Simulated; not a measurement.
# Charge state −1 of Ru_Al in AlN (P6_3mc)

Aim: the structure, spin and electronic states of Ru_Al in AlN (P6_3mc) with charge −1. The model is a cell of 72 host atoms with 1 Al taken out and 1 Ru put in.

Main program and level: unnamed code; plane-wave PAW DFT, r2SCAN; relaxation and single points of a defect supercell at fixed charge in a uniform background.

**1. Starting point**

The cell holds 72 atoms: 35 Al, 36 N and 1 Ru. Cell: a = 9.320 Å, b = 9.320 Å, c = 9.956 Å, α = 90.0°, β = 90.0°, γ = 120.0°. It derives from AlN (space group P6_3mc). Nearest the centre at fractional (0.444, 0.556, 0.500): Ru34 at 0.00 Å, N11 at 1.89 Å, N43 at 1.89 Å, N35 at 1.89 Å, N40 at 1.90 Å, Al9 at 3.07 Å, Al13 at 3.07 Å, Al41 at 3.07 Å. The cell carries charge −1.

Coordinates:

```xyz
72
Lattice="9.3196 0.0000 0.0000 -4.6598 8.0710 0.0000 0.0000 0.0000 9.9565" Properties=species:S:1:pos:R:3 pbc="T T T"
Al    1.5533    0.8968    2.4852
Al    0.0000    1.7936    4.9743
N     1.5533    0.8968    4.3848
N     0.0000    1.7936    1.8957
Al    1.5533    0.8968    7.4634
Al    0.0000    1.7936    9.9525
N     1.5533    0.8968    9.3631
N     0.0000    1.7936    6.8739
Al    0.0000    3.5871    2.4852
Al   -1.5533    4.4839    4.9743
N     0.0000    3.5871    4.3848
N    -1.5533    4.4839    1.8957
Al    0.0000    3.5871    7.4634
Al   -1.5533    4.4839    9.9525
N     0.0000    3.5871    9.3631
N    -1.5533    4.4839    6.8739
Al   -1.5533    6.2774    2.4852
Al   -3.1065    7.1742    4.9743
N    -1.5533    6.2774    4.3848
N    -3.1065    7.1742    1.8957
Al   -1.5533    6.2774    7.4634
Al   -3.1065    7.1742    9.9525
N    -1.5533    6.2774    9.3631
N    -3.1065    7.1742    6.8739
Al    4.6598    0.8968    2.4852
Al    3.1065    1.7936    4.9743
N     4.6598    0.8968    4.3848
N     3.1065    1.7936    1.8957
Al    4.6598    0.8968    7.4634
Al    3.1065    1.7936    9.9525
N     4.6598    0.8968    9.3631
N     3.1065    1.7936    6.8739
Al    3.1065    3.5871    2.4852
Ru    1.5533    4.4839    4.9743
N     3.1065    3.5871    4.3848
N     1.5533    4.4839    1.8957
Al    3.1065    3.5871    7.4634
Al    1.5533    4.4839    9.9525
N     3.1065    3.5871    9.3631
N     1.5533    4.4839    6.8739
Al    1.5533    6.2774    2.4852
Al    0.0000    7.1742    4.9743
N     1.5533    6.2774    4.3848
N     0.0000    7.1742    1.8957
Al    1.5533    6.2774    7.4634
Al    0.0000    7.1742    9.9525
N     1.5533    6.2774    9.3631
N     0.0000    7.1742    6.8739
Al    7.7663    0.8968    2.4852
Al    6.2130    1.7936    4.9743
N     7.7663    0.8968    4.3848
N     6.2130    1.7936    1.8957
Al    7.7663    0.8968    7.4634
Al    6.2130    1.7936    9.9525
N     7.7663    0.8968    9.3631
N     6.2130    1.7936    6.8739
Al    6.2130    3.5871    2.4852
Al    4.6598    4.4839    4.9743
N     6.2130    3.5871    4.3848
N     4.6598    4.4839    1.8957
Al    6.2130    3.5871    7.4634
Al    4.6598    4.4839    9.9525
N     6.2130    3.5871    9.3631
N     4.6598    4.4839    6.8739
Al    4.6598    6.2774    2.4852
Al    3.1065    7.1742    4.9743
N     4.6598    6.2774    4.3848
N     3.1065    7.1742    1.8957
Al    4.6598    6.2774    7.4634
Al    3.1065    7.1742    9.9525
N     4.6598    6.2774    9.3631
N     3.1065    7.1742    6.8739
```

Known beforehand: the electronic dielectric constant, (4.49, 4.49, 4.72), and the static one, (8.15, 8.15, 9.65), computed on the host (DFPT, PBEsol, on the r2SCAN cell), and a cell off the functional's own equilibrium shifts the ionic part.

The cell's shortest repeat is 9.3 Å.

Spin is on, and the cell's moment is fixed at 4 μB.

**2. Relaxing the atoms, r2SCAN**

Each atom starts 0.05 Å or so off its site in a random direction: a symmetric start keeps its symmetry, and would miss off-centre moves and Jahn–Teller distortions. Forces are taken at one point at (¼, ¼, ¼). The cell holds 1 electron more than the neutral one, with a uniform background that keeps it neutral on the whole. The moment is locked at 4 μB to get this spin state; other moments, where tried, are runs of their own.

The input, qm1_M4.relax/input.yaml:

```yaml
crystal:
  lattice:
    - [9.31956554, 9.0e-08, 0.0]
    - [-4.65978284, 8.07098046, 0.0]
    - [0.0, 0.0, 9.95647772]
  atoms:
    - { symbol: Al, position: [0.22222222, 0.11111111, 0.24960167] }
    - { symbol: Al, position: [0.11111111, 0.22222222, 0.49960167] }
    - { symbol: "N", position: [0.22222222, 0.11111111, 0.44039833] }
    - { symbol: "N", position: [0.11111111, 0.22222222, 0.19039833] }
    - { symbol: Al, position: [0.22222222, 0.11111111, 0.74960167] }
    - { symbol: Al, position: [0.11111111, 0.22222222, 0.99960167] }
    - { symbol: "N", position: [0.22222222, 0.11111111, 0.94039833] }
    - { symbol: "N", position: [0.11111111, 0.22222222, 0.69039833] }
    - { symbol: Al, position: [0.22222222, 0.44444444, 0.24960167] }
    - { symbol: Al, position: [0.11111111, 0.55555556, 0.49960167] }
    - { symbol: "N", position: [0.22222222, 0.44444444, 0.44039833] }
    - { symbol: "N", position: [0.11111111, 0.55555556, 0.19039833] }
    - { symbol: Al, position: [0.22222222, 0.44444444, 0.74960167] }
    - { symbol: Al, position: [0.11111111, 0.55555556, 0.99960167] }
    - { symbol: "N", position: [0.22222222, 0.44444444, 0.94039833] }
    - { symbol: "N", position: [0.11111111, 0.55555556, 0.69039833] }
    - { symbol: Al, position: [0.22222222, 0.77777778, 0.24960167] }
    - { symbol: Al, position: [0.11111111, 0.88888889, 0.49960167] }
    - { symbol: "N", position: [0.22222222, 0.77777778, 0.44039833] }
    - { symbol: "N", position: [0.11111111, 0.88888889, 0.19039833] }
    - { symbol: Al, position: [0.22222222, 0.77777778, 0.74960167] }
    - { symbol: Al, position: [0.11111111, 0.88888889, 0.99960167] }
    - { symbol: "N", position: [0.22222222, 0.77777778, 0.94039833] }
    - { symbol: "N", position: [0.11111111, 0.88888889, 0.69039833] }
    - { symbol: Al, position: [0.55555556, 0.11111111, 0.24960167] }
    - { symbol: Al, position: [0.44444444, 0.22222222, 0.49960167] }
    - { symbol: "N", position: [0.55555556, 0.11111111, 0.44039833] }
    - { symbol: "N", position: [0.44444444, 0.22222222, 0.19039833] }
    - { symbol: Al, position: [0.55555556, 0.11111111, 0.74960167] }
    - { symbol: Al, position: [0.44444444, 0.22222222, 0.99960167] }
    - { symbol: "N", position: [0.55555556, 0.11111111, 0.94039833] }
    - { symbol: "N", position: [0.44444444, 0.22222222, 0.69039833] }
    - { symbol: Al, position: [0.55555556, 0.44444444, 0.24960167] }
    - { symbol: Ru, position: [0.44444444, 0.55555556, 0.49960167], spin: 4.0 }
    - { symbol: "N", position: [0.55555556, 0.44444444, 0.44039833] }
    - { symbol: "N", position: [0.44444444, 0.55555556, 0.19039833] }
    - { symbol: Al, position: [0.55555556, 0.44444444, 0.74960167] }
    - { symbol: Al, position: [0.44444444, 0.55555556, 0.99960167] }
    - { symbol: "N", position: [0.55555556, 0.44444444, 0.94039833] }
    - { symbol: "N", position: [0.44444444, 0.55555556, 0.69039833] }
    - { symbol: Al, position: [0.55555556, 0.77777778, 0.24960167] }
    - { symbol: Al, position: [0.44444444, 0.88888889, 0.49960167] }
    - { symbol: "N", position: [0.55555556, 0.77777778, 0.44039833] }
    - { symbol: "N", position: [0.44444444, 0.88888889, 0.19039833] }
    - { symbol: Al, position: [0.55555556, 0.77777778, 0.74960167] }
    - { symbol: Al, position: [0.44444444, 0.88888889, 0.99960167] }
    - { symbol: "N", position: [0.55555556, 0.77777778, 0.94039833] }
    - { symbol: "N", position: [0.44444444, 0.88888889, 0.69039833] }
    - { symbol: Al, position: [0.88888889, 0.11111111, 0.24960167] }
    - { symbol: Al, position: [0.77777778, 0.22222222, 0.49960167] }
    - { symbol: "N", position: [0.88888889, 0.11111111, 0.44039833] }
    - { symbol: "N", position: [0.77777778, 0.22222222, 0.19039833] }
    - { symbol: Al, position: [0.88888889, 0.11111111, 0.74960167] }
    - { symbol: Al, position: [0.77777778, 0.22222222, 0.99960167] }
    - { symbol: "N", position: [0.88888889, 0.11111111, 0.94039833] }
    - { symbol: "N", position: [0.77777778, 0.22222222, 0.69039833] }
    - { symbol: Al, position: [0.88888889, 0.44444444, 0.24960167] }
    - { symbol: Al, position: [0.77777778, 0.55555556, 0.49960167] }
    - { symbol: "N", position: [0.88888889, 0.44444444, 0.44039833] }
    - { symbol: "N", position: [0.77777778, 0.55555556, 0.19039833] }
    - { symbol: Al, position: [0.88888889, 0.44444444, 0.74960167] }
    - { symbol: Al, position: [0.77777778, 0.55555556, 0.99960167] }
    - { symbol: "N", position: [0.88888889, 0.44444444, 0.94039833] }
    - { symbol: "N", position: [0.77777778, 0.55555556, 0.69039833] }
    - { symbol: Al, position: [0.88888889, 0.77777778, 0.24960167] }
    - { symbol: Al, position: [0.77777778, 0.88888889, 0.49960167] }
    - { symbol: "N", position: [0.88888889, 0.77777778, 0.44039833] }
    - { symbol: "N", position: [0.77777778, 0.88888889, 0.19039833] }
    - { symbol: Al, position: [0.88888889, 0.77777778, 0.74960167] }
    - { symbol: Al, position: [0.77777778, 0.88888889, 0.99960167] }
    - { symbol: "N", position: [0.88888889, 0.77777778, 0.94039833] }
    - { symbol: "N", position: [0.77777778, 0.88888889, 0.69039833] }
  host:
    repeats: [3, 3, 2]
    atoms:
      - { symbol: Al, position: [0.66666667, 0.33333333, 0.49920333] }
      - { symbol: Al, position: [0.33333333, 0.66666667, 0.99920333] }
      - { symbol: "N", position: [0.66666667, 0.33333333, 0.88079667] }
      - { symbol: "N", position: [0.33333333, 0.66666667, 0.38079667] }
total_charge: -1
basis:
  ecutwfc: 500
  xc_grid: 2
hamiltonian:
  xc: r2scan
  pseudopotentials: { kind: paw, paw: { folder: soft_1 } }
kpoints:
  mp_grid: { grid: [1, 1, 1], shift: [0.25, 0.25, 0.25] }
magnetization:
  spin_polarized: true
  initial_magnetization: 4
  spin_locking: { lock_magnetization: hard }
scf:
  occupations: { method: fixed }
  max_iter: 80
output:
  forces: true
  charged_corrections:
    epsilon: [4.49, 4.49, 4.72]
    static_epsilon: [8.15, 8.15, 9.65]
    defect_position: [0.444444, 0.555556, 0.499602]
relax:
  f_tol: 0.02
  max_steps: 80
  random_displacement: { amplitude: 0.05, seed: 1503 }
checkpoint:
  write: "../qm1_M4.relax.run"
  compress: false
  write_wavefunctions: true
  write_every: 100000
```

Launch:

```sh
dft run input.yaml --threads 4 --pin off --max-ram 15073MiB --backend cpu --events-out ev --progress --plain --runs-dir out
```

Numbers of over 12 decimals in the logs are rounded to 6 here.

Output:

```text
[... repeated set-up lines and file paths are left out, and long positions are rounded to six places ...]
Warning: This run holds its total moment fixed (magnetization.spin_locking.lock_magnetization: hard) and mixes its density by anderson or broyden (scf.mixing.algorithm, typed or taken by auto). [...]
Engine: dft, aarch64-unknown-linux-gnu
Pseudopotentials: kind: paw
Pseudopotential: Al, paw, valence charge 3, recommended cutoff 500 eV (meta_gga), soft_1/Al.paw
Pseudopotential: N, paw, valence charge 5, recommended cutoff 500 eV (meta_gga), soft_1/N.paw
Pseudopotential: Ru, paw, valence charge 16, recommended cutoff 500 eV (meta_gga), soft_1/Ru.paw
Functional definition: r2SCAN
  parameter k0 = 0.174
  parameter k1 = 0.065
  parameter a1 = 4.9479
  exchange = r2scan_x(k0 = k0, k1 = k1, a1 = a1)
  correlation = r2scan_c
Crystal: 72 atoms, lattice volume = 748.907 Å³
Basis set: ecut = 500 eV, 18913 PW (Γ), exchange–correlation on 144×144×150 points (8 copies of the dense FFT grid, shifted against one another)
Bands: 225, of which v1, the nominal top of the filled ones, is band 151 counted from 1 (150 counted from 0)
Symmetry: 1 space group operations
k-points: 1
Non-local potential: Al, projectors of the file, l = 0: 2, l = 1: 2, l = 2: 1
Non-local potential: N, projectors of the file, l = 0: 2, l = 1: 2, l = 2: 1
Non-local potential: Ru, projectors of the file, l = 0: 3, l = 1: 2, l = 2: 2, l = 3: 1
PAW form: soft (Blöchl's): semilocal exchange-correlation on the pseudo side does not see the compensation charge
PAW frozen core: Al, regenerated for the run's functional (the file was generated under x = pbe(κ = 0.804, μ = 0.219515), c = pbe(β = 0.066725))
PAW frozen core: N, regenerated for the run's functional (the file was generated under x = pbe(κ = 0.804, μ = 0.219515), c = pbe(β = 0.066725))
PAW frozen core: Ru, regenerated for the run's functional (the file was generated under x = pbe(κ = 0.804, μ = 0.219515), c = pbe(β = 0.066725))
PAW one-centre angular grid: Al, 302 points (default); XC on 160 Gauss nodes
PAW one-centre angular grid: N, 302 points (default); XC on 160 Gauss nodes
PAW one-centre angular grid: Ru, 590 points (default); XC on 160 Gauss nodes
Initial density: superposition of atomic densities (chi_scale 0.1, normalization cell, long waves kept (reshape's long-wave potential 0.04 eV rms))
Starting moments: Σ|m| = 4 μB on 1 of 72 sites
Initial wavefunctions: pseudopotential atomic-orbital guess
Functional: x = r2scan, c = r2scan; τ floored in thin density (d = 2e-4 eV/Å³)
SCF iter   1: F=—  HF=-38789.337101 eV  |F-HF|=—  |Δ(HF+E_count)|=         —  Δρ=6.88e-2 (↑6.88e-2 ↓6.67e-2)  dr2=1.61e2  dr2_τ=4.87e0  dr2_m=1.52e0  M=4.000 μB ∫|m|=4.096 μB  β_m=1.20  ethr=3.10e-3  ⟨swp⟩=5.0  Hψ=1551  notcnv=0  defer=132
preconditioner: auto → Resta (q_TF=auto, 2.345 Å⁻¹)  ε∞=3.4  [insulator: Δε(μ)=0.104 eV  Ē_g=15.132 eV  n_scr=162 (ndim 8)  ℏωp=23.3 eV  f_vac=0.000  ε∞_Penn≈3.4]
spin=Collinear: Resta preconditioning applied to the charge; magnetization (m = ρ↑ − ρ↓) channel mixes plain (no charge-response kernel on spin).
SCF iter   2: F=—  HF=-38759.019676 eV  |F-HF|=—  |Δ(HF+E_count)|=    3.03e1  Δρ=3.45e-2 (↑3.45e-2 ↓3.43e-2)  dr2=4.30e1  dr2_τ=3.92e-1  dr2_m=1.75e-2  M=4.000 μB ∫|m|=4.074 μB  β_m=1.20  ethr=3.10e-3  ⟨swp⟩=3.0  Hψ=784  notcnv=0  defer=143  κ⁻¹=1.0e0(r=1)
SCF iter   3: F=—  HF=-38755.049416 eV  |F-HF|=—  |Δ(HF+E_count)|=    3.97e0  Δρ=1.79e-2 (↑1.77e-2 ↓1.79e-2)  dr2=6.19e0  dr2_τ=6.23e-2  dr2_m=2.02e-2  M=4.000 μB ∫|m|=4.075 μB  β_m=1.20  ethr=3.10e-3  ⟨swp⟩=2.0  Hψ=763  notcnv=0  defer=138  κ⁻¹=7.2e-2(r=2)
SCF iter   4: F=—  HF=-38755.688764 eV  |F-HF|=—  |Δ(HF+E_count)|=   6.39e-1  Δρ=1.17e-2 (↑1.17e-2 ↓1.17e-2)  dr2=2.07e0  dr2_τ=3.11e-2  dr2_m=2.04e-3  M=4.000 μB ∫|m|=4.074 μB  β_m=1.20  ethr=2.05e-3  ⟨swp⟩=2.5  Hψ=546  notcnv=0  defer=144  κ⁻¹=8.8e-3(r=3)
SCF iter   5: F=—  HF=-38755.894158 eV  |F-HF|=—  |Δ(HF+E_count)|=   2.05e-1  Δρ=3.47e-3 (↑3.20e-3 ↓3.47e-3)  dr2=1.82e-1  dr2_τ=3.96e-3  dr2_m=1.52e-3  M=4.000 μB ∫|m|=4.065 μB  β_m=1.20  ethr=6.84e-4  ⟨swp⟩=2.0  Hψ=395  notcnv=0  defer=143  κ⁻¹=1.4e-3(r=4)
SCF iter   6: F=—  HF=-38755.920157 eV  |F-HF|=—  |Δ(HF+E_count)|=   2.60e-2  Δρ=1.55e-3 (↑1.17e-3 ↓1.55e-3)  dr2=2.46e-2  dr2_τ=4.43e-4  dr2_m=8.35e-4  M=4.000 μB ∫|m|=4.056 μB  β_m=1.20  ethr=6.04e-5  ⟨swp⟩=2.5  Hψ=620  notcnv=0  defer=144  κ⁻¹=3.1e-4(r=5)
SCF iter   7: F=—  HF=-38755.922088 eV  |F-HF|=—  |Δ(HF+E_count)|=   1.93e-3  Δρ=1.29e-3 (↑9.76e-4 ↓1.29e-3)  dr2=1.57e-2  dr2_τ=1.91e-4  dr2_m=2.59e-4  M=4.000 μB ∫|m|=4.055 μB  β_m=1.20  ethr=8.14e-6  ⟨swp⟩=2.0  Hψ=698  notcnv=0  defer=144  κ⁻¹=2.2e-5(r=6)
SCF iter   8: F=—  HF=-38755.921783 eV  |F-HF|=—  |Δ(HF+E_count)|=   3.05e-4  Δρ=4.88e-4 (↑4.88e-4 ↓3.24e-4)  dr2=2.21e-3  dr2_τ=2.75e-5  dr2_m=1.19e-4  M=4.000 μB ∫|m|=4.055 μB  β_m=1.20  ethr=5.21e-6  ⟨swp⟩=3.0  Hψ=621  notcnv=0  defer=144  κ⁻¹=7.4e-6(r=7)
SCF iter   9: F=—  HF=-38755.922390 eV  |F-HF|=—  |Δ(HF+E_count)|=   6.06e-4  Δρ=3.62e-4 (↑1.79e-4 ↓3.62e-4)  dr2=3.91e-4  dr2_τ=3.34e-5  dr2_m=3.06e-4  M=4.000 μB ∫|m|=4.055 μB  β_m=1.20  ethr=7.30e-7  ⟨swp⟩=2.0  Hψ=682  notcnv=0  defer=142  κ⁻¹=3.7e-6(r=8)
[...]
relax step   8: F+E_penalty+E_count = -38759.77594260 eV  Δ(F+E_penalty+E_count) = -2.190e-7 eV  max|allowed force component| = 1.657e-2 eV/Å  Δτ_max = 0.0000 Å  (4 SCF iters, accepted)
NSCF: frozen V_eff on 1 k-points
the band table was solved once a step of the walk had ended and its energy, with any forces and stress, was formed, with the checks that follow a solve (2434 applications of the Hamiltonian). They found nothing against the state; [...]
iter 1 solved again at ethr=4.30e-12 eV; its pass at ethr=3.10e-3 eV (dr2=1.30e-8 eV) is discarded
SCF iter   1: F=—  HF=-38759.775943 eV  |F-HF|=—  |Δ(HF+E_count)|=         —  Δρ=1.17e-6 (↑1.17e-6 ↓8.18e-7)  dr2=1.31e-8  dr2_τ=6.37e-10  dr2_m=3.01e-9  M=4.000 μB ∫|m|=4.048 μB  β_m=1.20  ethr=4.30e-12  ⟨swp⟩=1.0  Hψ=1250  notcnv=0
SCF iter   2: F=-38759.775943 eV  HF=-38759.775943 eV  |F-HF|=4.66e-9  |Δ(HF+E_count)|=   1.59e-8  Δρ=1.09e-6 (↑5.83e-7 ↓1.09e-6)  dr2=8.33e-9  dr2_τ=2.54e-10  dr2_m=2.11e-9  M=4.000 μB ∫|m|=4.048 μB  ethr=4.30e-12  ⟨swp⟩=3.0  Hψ=1062  notcnv=0
SCF 9 converged in 2 iterations: F = -38759.775943 eV  dr2 = 8.33e-9
NSCF: frozen V_eff on 1 k-points
the band table was solved once a step of the walk had ended and its energy, with any forces and stress, was formed, with the checks that follow a solve (1598 applications of the Hamiltonian). They found nothing against the state; [...]
SCF converged after 2 iterations
Stability not checked: this state was not tested for a lower state beside it, because the mixer in use, unlike msr1, does not test its closes by its own steps (another_mixer; see scf.mixing.algorithm and scf.lower_state_search)
Magnetization: 4.0000 μB (153.0000 up, 149.0000 down)
Absolute magnetization: 4.0487 μB (∫|ρ↑−ρ↓|, with the PAW one-centre terms)
Spin contamination: 0.0121 ħ² per cell (⟨S²⟩ above its minimum at these occupations)
Per-site moments (μB) at R_I (Å): [(8.631658338926865e-5, 0.775824), (0.0044667, 0.759204), (0.0027005, 0.776997), [... 69 left out ...]
Free energy (F): -38759.775943 eV
Harris-Foulkes:  -38759.775943 eV  (|F-HF|=4.66e-9)
Internal energy: -38759.775943 eV  (E = F + TS)
E sigma→0 (E₀):  -38759.775943 eV
Fermi energy:    9.611509 (↑ 9.311615, ↓ 9.611509) eV
--- Per-component energies (eV) ---
  E_band       = 192.111575
  E_kinetic    = 6138.628048
  E_local      = -10330.901581  (includes V_loc(G=0)·N_el)
  E_nonlocal   = 1984.648527
  E_hartree    = 3903.235545
  E_xc         = -3605.294901
  E_vxc        = -4466.106739  (∫ρ·V_xc dr)
  E_paw        = -24829.634233  (= ΣΔE_a)
  E_vpaw       = -1183.730733  (= ΣTr[D̂ρ^β])
  E_aug_tail   = 0.000969  (compensation charges beyond the density's cutoff)
  E_vtau       = 243.101400  (kinetic-family band-sum trace: ∫τ·v_τ [+ j·A + Jᵃ·Aᵃ] dr)
  E_ewald      = -12016.979247
  E_core_change = -3.479069  (= ΣΔE_core)
  E_smearing   = -0.000000  (= −TS)
  E_closure    = 0.000000  (closes the sum)
  E_deformation_potential = -17.466568  (in the stress; not in F)
  Σ components = -38759.775943   (vs F -38759.775943, Δ=0.00e0)
--- Forces (eV/Å), atoms counted from 1 ---
  atom   1  Al     0.00107906    -0.00170947    -0.00208419
  atom   2  Al    -0.00066095    -0.00839989    -0.00357659
  [... 6 atoms left out ...]
  atom   9  Al     0.00311794     0.00442927    -0.00713237
  [... 1 atom left out ...]
  atom  11  N      0.01117868     0.00754847     0.00553714
  [... 1 atom left out ...]
  atom  13  Al    -0.01455180    -0.00817393     0.01610085
  [... 20 atoms left out ...]
  atom  34  Ru    -0.00064807    -0.00356858    -0.00706017
  atom  35  N     -0.00569848     0.00972275    -0.00089261
  [... 1 atom left out ...]
  atom  37  Al     0.00539045    -0.00883114     0.00547903
  [... 2 atoms left out ...]
  atom  40  N      0.00296624    -0.00614398    -0.00766085
  atom  41  Al    -0.00297957     0.00547755    -0.00142509
  [... 1 atom left out ...]
  atom  43  N      0.01014913    -0.00234563    -0.00245425
  [... 1 atom left out ...]
  atom  45  Al    -0.00429357     0.01661882     0.00202375
  [... 27 atoms left out ...]
  max |Σ_I F_I| component: 3.15e-2 eV/Å
--- Charged-cell corrections in eV (Makov–Payne, q = -1.000 e, ε = [8.150, 8.150, 9.650]) ---
  F (periodic)     = -38759.775943  (uncorrected; the corrections below are reported, never added to it)
  E_corr1          = +0.262777  (monopole, q²α_M/2ε̄L, of the cell on which ε is isotropic)
  F Makov-Payne    = -38759.513165  (F + E_corr1; no measured alignment; for a localised charge, not one spread in a band: unchecked)
  no potential alignment in this run, which stands beside a crystal: run the host's input off dft write-host-input, and read the two finished runs by dft place-levels (neither reads a slab, a wire or a sheet, whose cell leaves a vacuum)
--- Band table (eV) ---
  k-point 0 ↑: bands = ["-66.4218", "-36.4224", "-35.4490", "-35.4380", [... 217 left out ...] "18.2155", "18.2572", "18.3579", "18.5772"]
  k-point 0 ↓: bands = ["-63.7565", "-33.0473", "-32.8870", "-32.8758", [... 217 left out ...] "18.2651", "18.3195", "18.4471", "18.7527"]
--- Relaxed structure (8 steps of the walk, 8 accepted, 0 SCFs on fresh bases) ---
  F+E_penalty+E_count = -38759.77594260 eV   max|allowed force component| = 1.657e-2 eV/Å
  atoms:
    - { symbol: Al, position: [0.221554, 0.110815, 0.250216] }
    - { symbol: Al, position: [0.110160, 0.222985, 0.499031] }
    [... 6 atoms left out ...]
    - { symbol: Al, position: [0.220248, 0.443387, 0.245985] }
    [... 1 atom left out ...]
    - { symbol: N, position: [0.197482, 0.433557, 0.430101] }
    [... 1 atom left out ...]
    - { symbol: Al, position: [0.220808, 0.442766, 0.753083] }
    [... 20 atoms left out ...]
    - { symbol: Ru, position: [0.440687, 0.558036, 0.510867] }
    - { symbol: N, position: [0.565018, 0.433921, 0.434270] }
    [... 1 atom left out ...]
    - { symbol: Al, position: [0.557518, 0.441674, 0.755362] }
    [... 2 atoms left out ...]
    - { symbol: N, position: [0.445911, 0.553360, 0.722189] }
    - { symbol: Al, position: [0.555680, 0.778770, 0.246067] }
    [... 1 atom left out ...]
    - { symbol: N, position: [0.565349, 0.801341, 0.430245] }
    [... 1 atom left out ...]
    - { symbol: Al, position: [0.556429, 0.778418, 0.753206] }
    [... 27 atoms left out ...]
```

The job ended after 4.5 min (4 threads of Arm Neoverse V1, shared host; peak memory 2.8 GiB).

(Continued in part 2 of 2.)

[Logs are printed without paths, hosts, clocks, repeated set-up lines and the standing remarks that a program may print on its own settings, such as how far it seeks lower states.]

[Hosts, paths, dates, database ids (printed as entryN), source tags and the programs' standing remarks are cut or masked in the printed files.]

[A defect's name tells the site on which it was built; relaxed atoms can leave that site.]

[For some hosts the program warned that the k-mesh of the response run may be too coarse for force constants and the static dielectric constant; such warnings are not shown here.]
